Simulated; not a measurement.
# Magnetic state of Li2VSiO5 from several starts, part 3 of 3

A self-consistent run ends on one state, which hangs on the start. Several orders of Li2VSiO5 are therefore started and their energies compared.

Plane-wave spin-polarised DFT; first run at PBEsol with U = 3.2 eV on V d; each input names its own settings.

So far, largest site moment (μB): step 2 (run 1 (ferro ++)) 0.692; step 3 (run 2 (antiferro +−)) 0.691; step 4 (start 3: antiferro q=(0,1/2,0) +−+−) 0.692; step 5 (start 4: antiferro q=(1/2,1/2,1/2) +−+−) 0.692; step 6 (run 5 (antiferro q=(1/2,1/2,0) +−+−)) 0.692.

**7. Run 6 (antiferro q=(1/2,1/2,1/2) +−+−)**

Level of this step: PBEsol with U = 3.2 eV on V d; plane-wave spin-polarised DFT, collinear, default PAW files, self-consistent single point.

The same order again, its shells started from the orbital state of the lowest run.

Input file input.yaml:

```yaml
crystal:
  lattice:
    - [12.71, 0.0, 0.0]
    - [6.355, 6.355, 0.0]
    - [6.355, 0.0, 4.449]
  atoms:
    - { symbol: Li, position: [0.75, 0.75, 0.5] }
    - { symbol: Li, position: [0.25, 0.75, 0.5] }
    - { symbol: Li, position: [0.0, 0.25, 0.5] }
    - { symbol: Li, position: [0.5, 0.25, 0.5] }
    - { symbol: Li, position: [0.75, 0.25, 0.5] }
    - { symbol: Li, position: [0.25, 0.25, 0.5] }
    - { symbol: Li, position: [0.5, 0.75, 0.5] }
    - { symbol: Li, position: [0.0, 0.75, 0.5] }
    - { symbol: V, position: [0.20715, 0.0, 0.0857], spin: 2.0 }
    - { symbol: V, position: [0.70715, 0.0, 0.0857], spin: -2.0 }
    - { symbol: V, position: [0.29285, 0.5, 0.9143], spin: 2.0 }
    - { symbol: V, position: [0.79285, 0.5, 0.9143], spin: -2.0 }
    - { symbol: Si, position: [0.0, 0.0, 0.0] }
    - { symbol: Si, position: [0.5, 0.0, 0.0] }
    - { symbol: Si, position: [0.0, 0.5, 0.0] }
    - { symbol: Si, position: [0.5, 0.5, 0.0] }
    - { symbol: O, position: [0.28765, 0.0, 0.218] }
    - { symbol: O, position: [0.78765, 0.0, 0.218] }
    - { symbol: O, position: [0.99435, 0.2933, 0.218] }
    - { symbol: O, position: [0.49435, 0.2933, 0.218] }
    - { symbol: O, position: [0.99435, 0.0, 0.218] }
    - { symbol: O, position: [0.49435, 0.0, 0.218] }
    - { symbol: O, position: [0.78765, 0.7067, 0.218] }
    - { symbol: O, position: [0.28765, 0.7067, 0.218] }
    - { symbol: O, position: [0.50565, 0.5, 0.782] }
    - { symbol: O, position: [0.00565, 0.5, 0.782] }
    - { symbol: O, position: [0.50565, 0.2067, 0.782] }
    - { symbol: O, position: [0.00565, 0.2067, 0.782] }
    - { symbol: O, position: [0.71235, 0.5, 0.782] }
    - { symbol: O, position: [0.21235, 0.5, 0.782] }
    - { symbol: O, position: [0.21235, 0.7933, 0.782] }
    - { symbol: O, position: [0.71235, 0.7933, 0.782] }
    - { symbol: O, position: [0.88955, 0.0, 0.7209] }
    - { symbol: O, position: [0.38955, 0.0, 0.7209] }
    - { symbol: O, position: [0.61045, 0.5, 0.2791] }
    - { symbol: O, position: [0.11045, 0.5, 0.2791] }
magnetization:
  spin_polarized: true
kpoints:
  mp_grid: { grid: [5, 5, 5] }
hamiltonian:
  xc: pbesol
  hubbard:
    occupation_matrices:
      a4_more:
        matrix:
          - [0.3555, 0.0, 0.0, 0.0, 0.0001]
          - [0.0, 0.2607, -0.0002, 0.0, 0.0]
          - [0.0, -0.0002, 0.2607, 0.0, 0.0]
          - [0.0, 0.0, 0.0, 0.2806, 0.0]
          - [0.0001, 0.0, 0.0, 0.0, 0.9932]
      a4_less:
        matrix:
          - [0.3126, 0.0, 0.0, 0.0, 0.0001]
          - [0.0, 0.2171, 0.0001, 0.0, 0.0]
          - [0.0, 0.0001, 0.2171, 0.0, 0.0]
          - [0.0, 0.0, 0.0, 0.2548, 0.0]
          - [0.0001, 0.0, 0.0, 0.0, 0.0923]
      a5_more:
        matrix:
          - [0.3555, 0.0, 0.0, 0.0, 0.0001]
          - [0.0, 0.2607, -0.0002, 0.0, 0.0]
          - [0.0, -0.0002, 0.2607, 0.0, 0.0]
          - [0.0, 0.0, 0.0, 0.2806, 0.0]
          - [0.0001, 0.0, 0.0, 0.0, 0.9932]
      a5_less:
        matrix:
          - [0.3126, 0.0, 0.0, 0.0, 0.0001]
          - [0.0, 0.2171, 0.0001, 0.0, 0.0]
          - [0.0, 0.0001, 0.2171, 0.0, 0.0]
          - [0.0, 0.0, 0.0, 0.2548, 0.0]
          - [0.0001, 0.0, 0.0, 0.0, 0.0923]
    sites:
      - { site: 8, l: d, u_eff: 3.2, starting_ns: [{ spin: up, occupation_matrix: a4_more }, { spin: down, occupation_matrix: a4_less }] }
      - { site: 9, l: d, u_eff: 3.2, starting_ns: [{ spin: up, occupation_matrix: a4_less }, { spin: down, occupation_matrix: a4_more }] }
      - { site: 10, l: d, u_eff: 3.2, starting_ns: [{ spin: up, occupation_matrix: a5_more }, { spin: down, occupation_matrix: a5_less }] }
      - { site: 11, l: d, u_eff: 3.2, starting_ns: [{ spin: up, occupation_matrix: a5_less }, { spin: down, occupation_matrix: a5_more }] }
scf:
  occupations: { method: fermi_dirac, width: 0.1 }
  lower_state_search: "off"
checkpoint:
  write: ground.run
  compress: false
  write_wavefunctions: false
  write_every: 100000
```

Command:

```
> dft run input.yaml --threads 32 --pin off --max-ram 143360MiB --backend cuda --events-out ev --progress --plain --runs-dir out
```

Numbers of over 12 decimals in the logs are rounded to 6 here.

The log of the run:

```text
[...]
Crystal: 36 atoms, lattice volume = 359.355 Å³
Basis set: ecut = 420 eV, 6979 PW (Γ)
Bands: 146, of which v1, the nominal top of the filled ones, is band 106 counted from 1 (105 counted from 0)
Symmetry: 8 space group operations
[...]
k-points: 27 of 125
[...]
Starting moments: Σ|m| = 8 μB on 4 of 36 sites
[...]
Free energy (F): -26897.145837 eV
[...]
Internal energy: -26897.145824 eV  (E = F + TS)
E sigma→0 (E₀):  -26897.145831 eV
Entropy (-TS):   -0.000013 eV (-0.000 meV/atom)
Fermi energy:    7.557102 eV
[...]
--- Specified on-site occupations, and those of the state reported ---
  electrons in the specified blocks: 12.9784 specified, 12.9785 found
[...]
Occupation matrices written to <dir>
[key lines of the parts left out:]
SCF converged after 15 iterations
Magnetization: -0.0000 μB (106.0000 up, 106.0000 down)
```

Run time: 3.5 s. Hardware: 1 × NVIDIA GB200 with 32 threads of Arm Neoverse V2, shared host; peak memory 1.6 GiB.

The run ends antiferromagnetic, with moments up to 0.692 μB, 0.0641 meV an atom below the first run in free energy.

It ends on the same state as the earlier run of this order.

**8. Start 7: antiferro q=(0,1/2,0) +−+−**

An open shell under U can end in several orbital states, so this order is run again from the occupation matrices of the lowest run so far.

input.yaml, the sections that differ from step 7:

```yaml
crystal:
  lattice:
    - [6.355, 0.0, 0.0]
    - [0.0, 12.71, 0.0]
    - [0.0, 0.0, 4.449]
  atoms:
    - { symbol: Li, position: [0.75, 0.375, 0.5] }
    - { symbol: Li, position: [0.75, 0.875, 0.5] }
    - { symbol: Li, position: [0.75, 0.125, 0.5] }
    - { symbol: Li, position: [0.75, 0.625, 0.5] }
    - { symbol: Li, position: [0.25, 0.125, 0.5] }
    - { symbol: Li, position: [0.25, 0.625, 0.5] }
    - { symbol: Li, position: [0.25, 0.375, 0.5] }
    - { symbol: Li, position: [0.25, 0.875, 0.5] }
    - { symbol: V, position: [0.5, 0.0, 0.0857], spin: 2.0 }
    - { symbol: V, position: [0.5, 0.5, 0.0857], spin: -2.0 }
    - { symbol: V, position: [0.0, 0.25, 0.9143], spin: 2.0 }
    - { symbol: V, position: [0.0, 0.75, 0.9143], spin: -2.0 }
    - { symbol: Si, position: [0.0, 0.0, 0.0] }
    - { symbol: Si, position: [0.0, 0.5, 0.0] }
    - { symbol: Si, position: [0.5, 0.25, 0.0] }
    - { symbol: Si, position: [0.5, 0.75, 0.0] }
    - { symbol: O, position: [0.7933, 0.0, 0.218] }
    - { symbol: O, position: [0.7933, 0.5, 0.218] }
    - { symbol: O, position: [0.5, 0.14665, 0.218] }
    - { symbol: O, position: [0.5, 0.64665, 0.218] }
    - { symbol: O, position: [0.2067, 0.0, 0.218] }
    - { symbol: O, position: [0.2067, 0.5, 0.218] }
    - { symbol: O, position: [0.5, 0.35335, 0.218] }
    - { symbol: O, position: [0.5, 0.85335, 0.218] }
    - { symbol: O, position: [0.2933, 0.25, 0.782] }
    - { symbol: O, position: [0.2933, 0.75, 0.782] }
    - { symbol: O, position: [0.0, 0.10335, 0.782] }
    - { symbol: O, position: [0.0, 0.60335, 0.782] }
    - { symbol: O, position: [0.7067, 0.25, 0.782] }
    - { symbol: O, position: [0.7067, 0.75, 0.782] }
    - { symbol: O, position: [0.0, 0.39665, 0.782] }
    - { symbol: O, position: [0.0, 0.89665, 0.782] }
    - { symbol: O, position: [0.5, 0.0, 0.7209] }
    - { symbol: O, position: [0.5, 0.5, 0.7209] }
    - { symbol: O, position: [0.0, 0.25, 0.2791] }
    - { symbol: O, position: [0.0, 0.75, 0.2791] }
kpoints:
  mp_grid: { grid: [4, 2, 6] }
# magnetization, hamiltonian, scf, checkpoint: as in step 7
```

The log of the run:

```text
[...]
Crystal: 36 atoms, lattice volume = 359.355 Å³
Basis set: ecut = 420 eV, 7033 PW (Γ)
Bands: 146, of which v1, the nominal top of the filled ones, is band 106 counted from 1 (105 counted from 0)
Symmetry: 2 space group operations
k-points: 28 of 48
[...]
Free energy (F): -26897.144913 eV
[...]
Internal energy: -26897.144898 eV  (E = F + TS)
E sigma→0 (E₀):  -26897.144905 eV
Entropy (-TS):   -0.000015 eV (-0.000 meV/atom)
Fermi energy:    7.554572 eV
[...]
--- Specified on-site occupations, and those of the state reported ---
  electrons in the specified blocks: 12.9784 specified, 12.9781 found
[...]
Occupation matrices written to <dir>
[key lines of the parts left out:]
SCF converged after 15 iterations
Magnetization: -0.0000 μB (106.0000 up, 106.0000 down)
```

Wall time 3.1 s (1 × NVIDIA GB200 with 32 threads); peak memory 1.6 GiB.

The run ends antiferromagnetic, with moments up to 0.692 μB.

It ends on the same state as the earlier run of this order.

**9. Run 8 (ferro ++)**

An open shell under U can end in several orbital states, so this order is run again from the occupation matrices of the lowest run so far.

Input file input.yaml:

```yaml
crystal:
  lattice:
    - [6.355, 0.0, 0.0]
    - [0.0, 6.355, 0.0]
    - [0.0, 0.0, 4.449]
  atoms:
    - { symbol: Li, position: [0.75, 0.75, 0.5] }
    - { symbol: Li, position: [0.75, 0.25, 0.5] }
    - { symbol: Li, position: [0.25, 0.25, 0.5] }
    - { symbol: Li, position: [0.25, 0.75, 0.5] }
    - { symbol: V, position: [0.5, 0.0, 0.0857], spin: 2.0 }
    - { symbol: V, position: [0.0, 0.5, 0.9143], spin: 2.0 }
    - { symbol: Si, position: [0.0, 0.0, 0.0] }
    - { symbol: Si, position: [0.5, 0.5, 0.0] }
    - { symbol: O, position: [0.7933, 0.0, 0.218] }
    - { symbol: O, position: [0.5, 0.2933, 0.218] }
    - { symbol: O, position: [0.2067, 0.0, 0.218] }
    - { symbol: O, position: [0.5, 0.7067, 0.218] }
    - { symbol: O, position: [0.2933, 0.5, 0.782] }
    - { symbol: O, position: [0.0, 0.2067, 0.782] }
    - { symbol: O, position: [0.7067, 0.5, 0.782] }
    - { symbol: O, position: [0.0, 0.7933, 0.782] }
    - { symbol: O, position: [0.5, 0.0, 0.7209] }
    - { symbol: O, position: [0.0, 0.5, 0.2791] }
magnetization:
  spin_polarized: true
kpoints:
  mp_grid: { grid: [4, 4, 6] }
hamiltonian:
  xc: pbesol
  hubbard:
    occupation_matrices:
      a4_more:
        matrix:
          - [0.3555, 0.0, 0.0, 0.0, 0.0001]
          - [0.0, 0.2607, -0.0002, 0.0, 0.0]
          - [0.0, -0.0002, 0.2607, 0.0, 0.0]
          - [0.0, 0.0, 0.0, 0.2806, 0.0]
          - [0.0001, 0.0, 0.0, 0.0, 0.9932]
      a4_less:
        matrix:
          - [0.3126, 0.0, 0.0, 0.0, 0.0001]
          - [0.0, 0.2171, 0.0001, 0.0, 0.0]
          - [0.0, 0.0001, 0.2171, 0.0, 0.0]
          - [0.0, 0.0, 0.0, 0.2548, 0.0]
          - [0.0001, 0.0, 0.0, 0.0, 0.0923]
      a5_more:
        matrix:
          - [0.3555, 0.0, 0.0, 0.0, 0.0001]
          - [0.0, 0.2607, -0.0002, 0.0, 0.0]
          - [0.0, -0.0002, 0.2607, 0.0, 0.0]
          - [0.0, 0.0, 0.0, 0.2806, 0.0]
          - [0.0001, 0.0, 0.0, 0.0, 0.9932]
      a5_less:
        matrix:
          - [0.3126, 0.0, 0.0, 0.0, 0.0001]
          - [0.0, 0.2171, 0.0001, 0.0, 0.0]
          - [0.0, 0.0001, 0.2171, 0.0, 0.0]
          - [0.0, 0.0, 0.0, 0.2548, 0.0]
          - [0.0001, 0.0, 0.0, 0.0, 0.0923]
    sites:
      - { site: 4, l: d, u_eff: 3.2, starting_ns: [{ spin: up, occupation_matrix: a4_more }, { spin: down, occupation_matrix: a4_less }] }
      - { site: 5, l: d, u_eff: 3.2, starting_ns: [{ spin: up, occupation_matrix: a5_more }, { spin: down, occupation_matrix: a5_less }] }
scf:
  occupations: { method: fermi_dirac, width: 0.1 }
  lower_state_search: "off"
checkpoint:
  write: ground.run
  compress: false
  write_wavefunctions: false
  write_every: 100000
```

The log of the run:

```text
[...]
Crystal: 18 atoms, lattice volume = 179.677 Å³
Basis set: ecut = 420 eV, 3499 PW (Γ)
Bands: 73, of which v1, the nominal top of the filled ones, is band 53 counted from 1 (52 counted from 0)
Symmetry: 8 space group operations
k-points: 28 of 96
[...]
Starting moments: Σ|m| = 4 μB on 2 of 18 sites
[...]
Free energy (F): -13448.571766 eV
[...]
Internal energy: -13448.571757 eV  (E = F + TS)
E sigma→0 (E₀):  -13448.571762 eV
Entropy (-TS):   -0.000008 eV (-0.000 meV/atom)
Fermi energy:    7.549488 eV
[...]
--- Specified on-site occupations, and those of the state reported ---
  electrons in the specified blocks: 6.4892 specified, 6.4887 found
[...]
Occupation matrices written to <dir>
[key lines of the parts left out:]
SCF converged after 15 iterations
Magnetization: 2.0000 μB (54.0000 up, 52.0000 down)
```

The job ended after 2.1 s (1 × NVIDIA GB200 with 32 threads; peak memory 1.2 GiB; 6.3 s of CPU time).

The run ends ferromagnetic, with moments up to 0.692 μB.

It ends on the same state as the earlier run of this order.

**10. Order 9, typed as antiferro +−**

An open shell under U can end in several orbital states, so this order is run again from the occupation matrices of the lowest run so far.

Changes to input.yaml since step 9:

```diff
@@ -11,3 +11,3 @@
     - { symbol: V, position: [0.5, 0.0, 0.0857], spin: 2.0 }
-    - { symbol: V, position: [0.0, 0.5, 0.9143], spin: 2.0 }
+    - { symbol: V, position: [0.0, 0.5, 0.9143], spin: -2.0 }
     - { symbol: Si, position: [0.0, 0.0, 0.0] }
@@ -62,3 +62,3 @@
       - { site: 4, l: d, u_eff: 3.2, starting_ns: [{ spin: up, occupation_matrix: a4_more }, { spin: down, occupation_matrix: a4_less }] }
-      - { site: 5, l: d, u_eff: 3.2, starting_ns: [{ spin: up, occupation_matrix: a5_more }, { spin: down, occupation_matrix: a5_less }] }
+      - { site: 5, l: d, u_eff: 3.2, starting_ns: [{ spin: up, occupation_matrix: a5_less }, { spin: down, occupation_matrix: a5_more }] }
 scf:
```

The log of the run:

```text
[...]
Crystal: 18 atoms, lattice volume = 179.677 Å³
Basis set: ecut = 420 eV, 3499 PW (Γ)
Bands: 73, of which v1, the nominal top of the filled ones, is band 53 counted from 1 (52 counted from 0)
Symmetry: 4 space group operations
k-points: 28 of 96 (time reversal used)
[...]
Starting moments: Σ|m| = 4 μB on 2 of 18 sites
[...]
Free energy (F): -13448.571172 eV
[...]
Internal energy: -13448.571164 eV  (E = F + TS)
E sigma→0 (E₀):  -13448.571168 eV
Entropy (-TS):   -0.000008 eV (-0.000 meV/atom)
Fermi energy:    7.556466 eV
[...]
--- Specified on-site occupations, and those of the state reported ---
  electrons in the specified blocks: 6.4892 specified, 6.4890 found
[...]
Occupation matrices written to <dir>
[key lines of the parts left out:]
SCF converged after 15 iterations
Magnetization: -0.0000 μB (53.0000 up, 53.0000 down)
```

Run time: 2.1 s. Hardware: 1 × NVIDIA GB200 with 32 threads; peak memory 1.1 GiB; 6.5 s of CPU time.

The run ends antiferromagnetic, with moments up to 0.691 μB.

It ends on the same state as the earlier run of this order.

**11. Energies of the orders**

Lowest of the starts tried; no proof of the ground state. Ranking, by row:

| typed order | final state | order kept | energy over the lowest (meV an atom) | energy (meV a magnetic atom) | largest moment (μB) | net moment (μB a cell) | atoms |
| --- | --- | --- | --- | --- | --- | --- | --- |
| antiferro q=(1/2,1/2,0) +-+- | antiferromagnetic | yes | 0 | 0 | 0.692 | 0 | 36 |
| antiferro q=(1/2,1/2,1/2) +-+- | antiferromagnetic | yes | 0.027 | 0.244 | 0.692 | 0 | 36 |
| antiferro q=(0,1/2,0) +-+- | antiferromagnetic | yes | 0.053 | 0.475 | 0.692 | 0 | 36 |
| ferro ++ | ferromagnetic | yes | 0.091 | 0.821 | 0.692 | 2 | 18 |
| antiferro +- | antiferromagnetic | yes | 0.124 | 1.117 | 0.691 | 0 | 18 |

**12. Against a Heisenberg model**

Couplings from a run on the lowest state (constrained moments), the nearest shells, then any above a tenth of the largest J:

| pair | distance (Å) | mean J (meV) | range within the shell (meV) |
| --- | --- | --- | --- |
| V–V | 4.45 | 0.0054 | 0 |
| V–V | 4.56 | 0.0256 | 0.0087 |
| V–V | 5.81 | 0.00323 | 0 |
| V–V | 6.36 | -0.119 | 0 |
| V–V | 6.88 | 0.00932 | 0 |
| V–V | 7.76 | -0.00125 | 0 |
| V–V | 8.90 | 9.0e-5 | 0 |
| V–V | 8.99 | -0.00131 | 0 |

With E = −Σ J e·e over ordered pairs, summed pair by pair out to 10.08 Å, the orders cost (meV a magnetic atom):

| typed order | self-consistent | from the couplings |
| --- | --- | --- |
| antiferro q=(1/2,1/2,0) +-+- | 0.0 | 0.0 |
| antiferro q=(1/2,1/2,1/2) +-+- | 0.2 | 0.1 |
| antiferro q=(0,1/2,0) +-+- | 0.5 | 0.5 |
| ferro ++ | 0.8 | 0.8 |
| antiferro +- | 1.1 | 1.1 |

**13. Results**

```
lowest state found                : antiferromagnetic (typed antiferro q=(1/2,1/2,0) +−+−)
largest site moment in that state : 0.692 μB
net moment a cell in that state   : 0 μB
next state                        : antiferromagnetic, 0.244 meV a magnetic atom higher
```

Of the runs that finished, the antiferromagnetic state from the start «antiferro q=(1/2,1/2,0) +−+−» lies lowest, with moments up to 0.692 μB, 0.24 meV a magnetic atom below the next, another antiferromagnetic state. The two lowest states lie so close that the mesh, the functional or spin–orbit coupling could swap them. The moments on V change by no more than 1 % between the orders, so they keep their size. The couplings rank the orders as the self-consistent runs do; the largest miss is 0.168 meV, on an order at 0.244 meV.

Caveats: The k meshes of the cells are not all equivalent, which blurs small differences. Only 5 distinct collinear end states were compared; further patterns, canted and longer-period orders are not in the ranking. The cell is a database entry; whether it is the phase that this substance takes at low temperature was not checked, so the results belong to this structure alone. The program's own search for lower states was off in the run that this rests on.

[Logs and program files are shortened in this print: banners, set-up blocks, solver, clock and traceback lines can be left out without a mark of their own.]

[Logs are printed without paths, hosts, clocks, repeated set-up lines and the standing remarks that a program may print on its own settings, such as how far it seeks lower states.]

[Hosts, paths, dates, database ids (printed as entryN), source tags and the programs' standing remarks are cut or masked in the printed files.]

[Where a cell is said to come from a database of computed structures, the database is the Materials Project.]
